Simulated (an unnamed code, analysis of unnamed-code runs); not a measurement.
# A defect in a sheet: V_Se-H2 in monolayer InSe

We look for the structure, spin, formation energy and gap states of neutral V_Se-H2 in monolayer InSe. Model: a cell of 36 host atoms with 1 Se taken out and 2 H put in.

Method: plane-wave PAW DFT, LDA; supercells relaxed in a periodic cell with vacuum, the primitive cell and the final single points with the Coulomb interaction cut along the normal, in the unnamed code.

Report form: the programs' logs are mostly left out.

## Step 1: Starting point

The cell holds 37 atoms: 18 In, 17 Se and 2 H. Cell: a = 11.855 Å, b = 11.855 Å, c = 37.000 Å, α = 90.0°, β = 90.0°, γ = 120.0°. It derives from InSe (InSe monolayer (from P-6m2)), repeated 3×3×1. Vacuum lies along c. Nearest the centre at fractional (0.556, 0.444, 0.572): H36 at 0.94 Å, H37 at 0.94 Å, In28 at 2.62 Å, In32 at 2.62 Å, In17 at 2.62 Å, Se15 at 3.95 Å, Se30 at 3.95 Å, Se34 at 3.95 Å.

As a file:

```xyz
37
Lattice="11.8548 0.0000 0.0000 -5.9274 10.2666 0.0000 0.0000 0.0000 37.0000" Properties=species:S:1:pos:R:3
In    0.0000    0.0000   19.8687
In    0.0000    0.0000   17.1313
Se    1.9758    1.1407   21.1444
Se    1.9758    1.1407   15.8556
In   -1.9758    3.4222   19.8687
In   -1.9758    3.4222   17.1313
Se    0.0000    4.5629   21.1444
Se    0.0000    4.5629   15.8556
In   -3.9516    6.8444   19.8687
In   -3.9516    6.8444   17.1313
Se   -1.9758    7.9851   21.1444
Se   -1.9758    7.9851   15.8556
In    3.9516    0.0000   19.8687
In    3.9516    0.0000   17.1313
Se    5.9274    1.1407   21.1444
Se    5.9274    1.1407   15.8556
In    1.9758    3.4222   19.8687
In    1.9758    3.4222   17.1313
Se    3.9516    4.5629   15.8556
In    0.0000    6.8444   19.8687
In    0.0000    6.8444   17.1313
Se    1.9758    7.9851   21.1444
Se    1.9758    7.9851   15.8556
In    7.9032    0.0000   19.8687
In    7.9032    0.0000   17.1313
Se    9.8790    1.1407   21.1444
Se    9.8790    1.1407   15.8556
In    5.9274    3.4222   19.8687
In    5.9274    3.4222   17.1313
Se    7.9032    4.5629   21.1444
Se    7.9032    4.5629   15.8556
In    3.9516    6.8444   19.8687
In    3.9516    6.8444   17.1313
Se    5.9274    7.9851   21.1444
Se    5.9274    7.9851   15.8556
H     4.6615    4.1531   20.7024
H     3.2417    4.1531   20.7024
```

The cell's shortest repeat is 11.9 Å.

## Step 2: The perfect sheet

One layer is cut from the bulk crystal and relaxed, atoms and in-plane cell, with the Coulomb interaction cut along the normal so that the layer doesn't feel its images.

cell/input.yaml

```yaml
crystal:
  lattice:
    - [4.047329, 0.0, 0.0]
    - [-2.023665, 3.50509, 0.0]
    - [0.0, 0.0, 29.307875]
  atoms:
    - { symbol: In, position: [0.0, 0.0, 0.5476703] }
    - { symbol: In, position: [0.0, 0.0, 0.4523297] }
    - { symbol: Se, position: [0.6666667, 0.3333333, 0.5905537] }
    - { symbol: Se, position: [0.6666667, 0.3333333, 0.4094463] }
  periodic: [true, true, false]
basis:
  ecutwfc: 420
  xc_grid: 2
hamiltonian:
  xc: lda
kpoints:
  mp_grid: { grid: [9, 9, 1] }
scf:
  occupations: { method: fermi_dirac, width: 0.02 }
  max_iter: 80
relax:
  f_tol: 0.005
  max_steps: 60
  cell: {}
output:
  forces: true
checkpoint:
  write: "../cell.run"
  compress: false
  write_wavefunctions: false
  write_every: 100000
```

The run is started by

```bash
dft run input.yaml --threads 4 --pin off --max-ram 10362MiB --backend cpu --events-out ev --progress --plain --runs-dir out
```

Run time: 20 s. Hardware: 4 threads of Intel Xeon Platinum 8488C (Sapphire Rapids), shared host; peak memory 0.89 GiB.

The in-plane vectors went from 4.047 and 4.047 Å, as in the bulk, to 3.952 and 3.952 Å; the layer is 5.29 Å thick between its outer atoms.

## Step 3: Does the sheet stay flat and symmetric?

The defect-free supercell is relaxed from atoms displaced by 0.08 Å at random. A buckling or a charge-density wave of the sheet itself would otherwise be counted to the defect.

pristine.relax/input.yaml

```yaml
crystal:
  lattice:
    - [11.8548089132, 8.455e-07, 0.0]
    - [-5.9274051888, 10.266565253, 0.0]
    - [0.0, 0.0, 17.0]
  atoms:
    - { symbol: In, position: [0.0, 0.0, 0.5805099698] }
    - { symbol: In, position: [0.0, 0.0, 0.4194900302] }
    - { symbol: Se, position: [0.2222222222, 0.1111111111, 0.6555522072] }
    - { symbol: Se, position: [0.2222222222, 0.1111111111, 0.3444477928] }
[... 26 atom lines left out ...]
    - { symbol: Se, position: [0.8888888889, 0.4444444444, 0.6555522072] }
    - { symbol: Se, position: [0.8888888889, 0.4444444444, 0.3444477928] }
    - { symbol: In, position: [0.6666666667, 0.6666666667, 0.5805099698] }
    - { symbol: In, position: [0.6666666667, 0.6666666667, 0.4194900302] }
    - { symbol: Se, position: [0.8888888889, 0.7777777778, 0.6555522072] }
    - { symbol: Se, position: [0.8888888889, 0.7777777778, 0.3444477928] }
basis:
  ecutwfc: 420
  xc_grid: 2
hamiltonian:
  xc: lda
kpoints:
  mp_grid: { grid: [2, 2, 1] }
scf:
  occupations: { method: fermi_dirac, width: 0.01 }
  max_iter: 80
output:
  forces: true
relax:
  f_tol: 0.015
  max_steps: 100
  random_displacement: { amplitude: 0.08, seed: 7496 }
```

It took 2.1 min on 4 threads; peak memory 6.7 GiB.

A first try of the k-points missed the dense mesh's energy by 98 meV an atom, so the mesh was refined. At a 2×2×1 Γ-centred mesh the symmetric supercell lies within 3 meV an atom of the primitive cell's dense mesh.

It returns to the energy of the symmetric cell, so the symmetric sheet is kept as the host.

## Step 4: Band edges against the vacuum level

With the interaction cut along the normal, the potential far from the sheet is the zero of energy, so band edges and defect states of different cells share one scale, as long as a cell has no dipole along the normal.

host/input.yaml

```yaml
crystal:
  lattice:
    - [3.9516029711, 2.818e-07, 0.0]
    - [-1.9758017296, 3.4221884177, 0.0]
    - [0.0, 0.0, 37.0]
  atoms:
    - { symbol: In, position: [0.0, 0.0, 0.5369910672] }
    - { symbol: In, position: [0.0, 0.0, 0.4630089328] }
    - { symbol: Se, position: [0.6666666667, 0.3333333333, 0.5714699331] }
    - { symbol: Se, position: [0.6666666667, 0.3333333333, 0.4285300669] }
  periodic: [true, true, false]
basis:
  ecutwfc: 420
  xc_grid: 2
hamiltonian:
  xc: lda
kpoints:
  mp_grid: { grid: [6, 6, 1] }
  band_path: { path: [VBM, CBM], npoints: 1 }
scf:
  occupations: { method: fixed }
  max_iter: 80
output:
  forces: true
  eigenvalues: true
  write_potential: true
  volumetric_format: npy
```

Wall time 8.4 s (4 threads); peak memory 0.79 GiB; 31 s of CPU time.

The band edges were searched for over the zone, on the density of this mesh. The valence top lies 6.19 eV and the conduction bottom 4.51 eV below the vacuum level: a gap of 1.67 eV.

## Step 5: Relaxing the neutral defect

Atoms start from random displacements, so no symmetry is imposed. The relaxation runs in a plain periodic cell, 19 Å high against 37 Å with the cut-off, with 14 Å between the perfect sheet and its image; that is cheaper, but a defect with a dipole feels the field of its images there. Several total moments are run in turn (0 without spin polarisation, the others held), because an open shell can settle in more than one spin state.

q0.relax/input.yaml

```yaml
crystal:
  lattice:
    - [11.85480891, 8.5e-07, 0.0]
    - [-5.92740519, 10.26656525, 0.0]
    - [0.0, 0.0, 19.0]
  atoms:
    - { symbol: In, position: [0.0, 0.0, 0.57203524] }
    - { symbol: In, position: [0.0, 0.0, 0.42796476] }
    - { symbol: Se, position: [0.22222222, 0.11111111, 0.63917829] }
    - { symbol: Se, position: [0.22222222, 0.11111111, 0.36082171] }
    - { symbol: In, position: [0.0, 0.33333333, 0.57203524] }
    - { symbol: In, position: [0.0, 0.33333333, 0.42796476] }
    - { symbol: Se, position: [0.22222222, 0.44444444, 0.63917829] }
    - { symbol: Se, position: [0.22222222, 0.44444444, 0.36082171] }
    - { symbol: In, position: [0.0, 0.66666667, 0.57203524] }
    - { symbol: In, position: [0.0, 0.66666667, 0.42796476] }
    - { symbol: Se, position: [0.22222222, 0.77777778, 0.63917829] }
    - { symbol: Se, position: [0.22222222, 0.77777778, 0.36082171] }
    - { symbol: In, position: [0.33333333, 0.0, 0.57203524] }
    - { symbol: In, position: [0.33333333, 0.0, 0.42796476] }
    - { symbol: Se, position: [0.55555556, 0.11111111, 0.63917829] }
    - { symbol: Se, position: [0.55555556, 0.11111111, 0.36082171] }
    - { symbol: In, position: [0.33333333, 0.33333333, 0.57203524] }
    - { symbol: In, position: [0.33333333, 0.33333333, 0.42796476] }
    - { symbol: Se, position: [0.55555556, 0.44444444, 0.36082171] }
    - { symbol: In, position: [0.33333333, 0.66666667, 0.57203524] }
    - { symbol: In, position: [0.33333333, 0.66666667, 0.42796476] }
    - { symbol: Se, position: [0.55555556, 0.77777778, 0.63917829] }
    - { symbol: Se, position: [0.55555556, 0.77777778, 0.36082171] }
    - { symbol: In, position: [0.66666667, 0.0, 0.57203524] }
    - { symbol: In, position: [0.66666667, 0.0, 0.42796476] }
    - { symbol: Se, position: [0.88888889, 0.11111111, 0.63917829] }
    - { symbol: Se, position: [0.88888889, 0.11111111, 0.36082171] }
    - { symbol: In, position: [0.66666667, 0.33333333, 0.57203524] }
    - { symbol: In, position: [0.66666667, 0.33333333, 0.42796476] }
    - { symbol: Se, position: [0.88888889, 0.44444444, 0.63917829] }
    - { symbol: Se, position: [0.88888889, 0.44444444, 0.36082171] }
    - { symbol: In, position: [0.66666667, 0.66666667, 0.57203524] }
    - { symbol: In, position: [0.66666667, 0.66666667, 0.42796476] }
    - { symbol: Se, position: [0.88888889, 0.77777778, 0.63917829] }
    - { symbol: Se, position: [0.88888889, 0.77777778, 0.36082171] }
    - { symbol: H, position: [0.595476, 0.404524, 0.61591516] }
    - { symbol: H, position: [0.475715, 0.404524, 0.61591516] }
basis:
  ecutwfc: 420
  xc_grid: 2
hamiltonian:
  xc: lda
kpoints:
  mp_grid: { grid: [2, 2, 1] }
scf:
  occupations: { method: fixed }
  max_iter: 80
output:
  forces: true
relax:
  f_tol: 0.03
  max_steps: 80
  random_displacement: { amplitude: 0.05, seed: 7446 }
```

Elapsed: 3.6 min, on 4 threads; peak memory 7.2 GiB.

In the next tables energies count from the displaced start, and moves from the positions in the input.

Step by step:

| step | energy less that of the first step (eV) | largest force component (eV/Å) |
| --- | --- | --- |
| 1 | 0.0000 | 1.1561 |
| 2 | -0.5684 | 0.5869 |
| 3 | -0.8250 | 0.3275 |
| 4 | -1.0006 | 0.3656 |
| 5 | -1.1450 | 0.1368 |
| 6 | -1.1869 | 0.0697 |
| 7 | -1.1932 | 0.0623 |
| 8 | -1.1949 | 0.0166 |
| 9 | -1.1949 | 0.0165 |

The atoms that moved most (Å, from the sites as typed, ahead of the random displacement, the mean shift of all atoms taken out):

| atom | dx | dy | dz | length |
| --- | --- | --- | --- | --- |
| H37 | -0.352 | 0.728 | -0.313 | 0.867 |
| H36 | 0.345 | 0.719 | -0.303 | 0.853 |
| In32 | -0.004 | -0.302 | 0.035 | 0.304 |
| In17 | -0.163 | 0.097 | -0.057 | 0.198 |
| In28 | 0.159 | 0.097 | -0.053 | 0.194 |
| In33 | 0.001 | -0.150 | 0.032 | 0.154 |
| Se30 | 0.120 | -0.022 | 0.055 | 0.134 |
| Se7 | -0.117 | -0.021 | 0.058 | 0.132 |

The relaxed structure:

```xyz
37
Lattice="11.8548 0.0000 0.0000 -5.9274 10.2666 0.0000 0.0000 0.0000 19.0000" Properties=species:S:1:pos:R:3
In    0.0133   -0.0509   10.9256
In    0.0052   -0.0700    8.1826
Se    1.9903    1.2451   12.1197
Se    1.9500    1.0611    6.8471
In   -1.9693    3.3620   10.8269
In   -1.9720    3.3710    8.0918
Se   -0.1131    4.5437   12.1951
Se   -0.0231    4.5490    6.8153
In   -3.9192    6.8275   10.9260
In   -3.9330    6.7820    8.1824
Se   -1.9733    8.0620   12.1658
Se   -1.9716    7.9447    6.8988
In    3.9562    0.0662   10.8612
In    3.9572   -0.0196    8.1288
Se    5.9217    1.2444   12.1208
Se    5.9619    1.0629    6.8453
In    1.8168    3.5212   10.8037
In    1.9362    3.3611    8.0737
Se    3.9562    4.4518    6.8139
In   -0.0250    6.8287   10.9286
In   -0.0118    6.7825    8.1846
Se    2.0179    7.8957   12.1574
Se    1.9912    7.9031    6.9303
In    7.8986   -0.0477   10.9241
In    7.9064   -0.0670    8.1817
Se    9.8839    1.1087   12.1621
Se    9.8839    1.0556    6.8877
In    6.0904    3.5209   10.8079
In    5.9747    3.3614    8.0765
Se    8.0269    4.5421   12.1920
Se    7.9333    4.5476    6.8150
In    3.9517    6.5436   10.8963
In    3.9559    6.6959    8.1563
Se    5.8908    7.8908   12.1573
Se    5.9195    7.9023    6.9272
H     5.0101    4.8738   11.3919
H     2.8932    4.8824   11.3819
```

The atoms nearest to the centre after the run:

| atom | distance (Å) |
| --- | --- |
| H36 | 1.341 |
| H37 | 1.348 |
| In32 | 2.346 |
| In17 | 2.732 |
| In28 | 2.733 |
| Se34 | 3.852 |
| Se22 | 3.853 |
| Se3 | 3.854 |
| Se15 | 3.859 |

All neutral relaxations:

| moment (μB) | filling | outcome | structures computed | largest displacement from the input (Å) | added thickness (Å) | time |
| --- | --- | --- | --- | --- | --- | --- |
| 0 | fixed | converged | 9 | 0.87 | 0.09 | 3.6 min |
| 2 | smeared | converged | 20 | 1.98 | 1.66 | 22 min |

With the common shift of the atoms taken out, the largest displacement is 0.87 Å, and the sheet with its defect is 0.09 Å thicker than the perfect one.

## Step 6: Energies and states on the vacuum scale

Single points with the cut-off give energies without the images along the normal, and levels against the vacuum; the images in the plane remain.

The cell differs from the one that the last finished run ended in (c 19.000 → 37.000 Å).

q0.point.lda/input.yaml

```yaml
crystal:
  lattice:
    - [11.85480891, 8.5e-07, 0.0]
    - [-5.92740519, 10.26656525, 0.0]
    - [0.0, 0.0, 37.0]
  atoms:
    - { symbol: In, position: [-0.00135526, -0.00495374, 0.53852855] }
    - { symbol: In, position: [-0.00297231, -0.00681683, 0.4643945] }
[... 14 atom lines left out ...]
    - { symbol: In, position: [0.3247451, 0.34297625, 0.53523585] }
[... 10 atom lines left out ...]
    - { symbol: In, position: [0.68522139, 0.34294866, 0.53534798] }
[... 3 atom lines left out ...]
    - { symbol: In, position: [0.65202919, 0.63736997, 0.53773875] }
[... 1 atom line left out ...]
    - { symbol: Se, position: [0.88120934, 0.7685891, 0.57182006] }
[... 1 atom line left out ...]
    - { symbol: H, position: [0.65998296, 0.47472808, 0.55113246] }
    - { symbol: H, position: [0.48183533, 0.47555886, 0.55086165] }
  periodic: [true, true, false]
basis:
  ecutwfc: 420
  xc_grid: 2
hamiltonian:
  xc: lda
kpoints:
  mp_grid: { grid: [2, 2, 1] }
scf:
  occupations: { method: fixed }
  max_iter: 80
output:
  forces: true
  eigenvalues: true
  eigenstates: { localisation: true }
  populations: true
  band_densities: [{ bands: [v1, v1] }, { bands: [c1, c1] }]
  dos: { e_range: [-4, 4], de: 0.05, method: smearing }
  write_density: true
  write_potential: true
  volumetric_format: npy
checkpoint:
  write: "../q0.point.lda.run"
  compress: false
  write_wavefunctions: false
  write_every: 100000
```

Elapsed: 2.5 min, on 4 threads; peak memory 7.9 GiB.

With the cut-off the largest force on the relaxed structure is 0.019 eV/Å, so the structure stays at rest.

(Part 1 of 2 ends here.)

[Logs are printed without paths, hosts, clocks, repeated set-up lines and the standing remarks that a program may print on its own settings, such as how far it seeks lower states.]

[Hosts, paths, dates, database ids (printed as entryN), source tags and the programs' standing remarks are cut or masked in the printed files.]

[Maps of the electrostatic potential energy from the unnamed code leave out the sawtooth potential of an applied field or a dipole correction, so their vacuum need not be flat.]
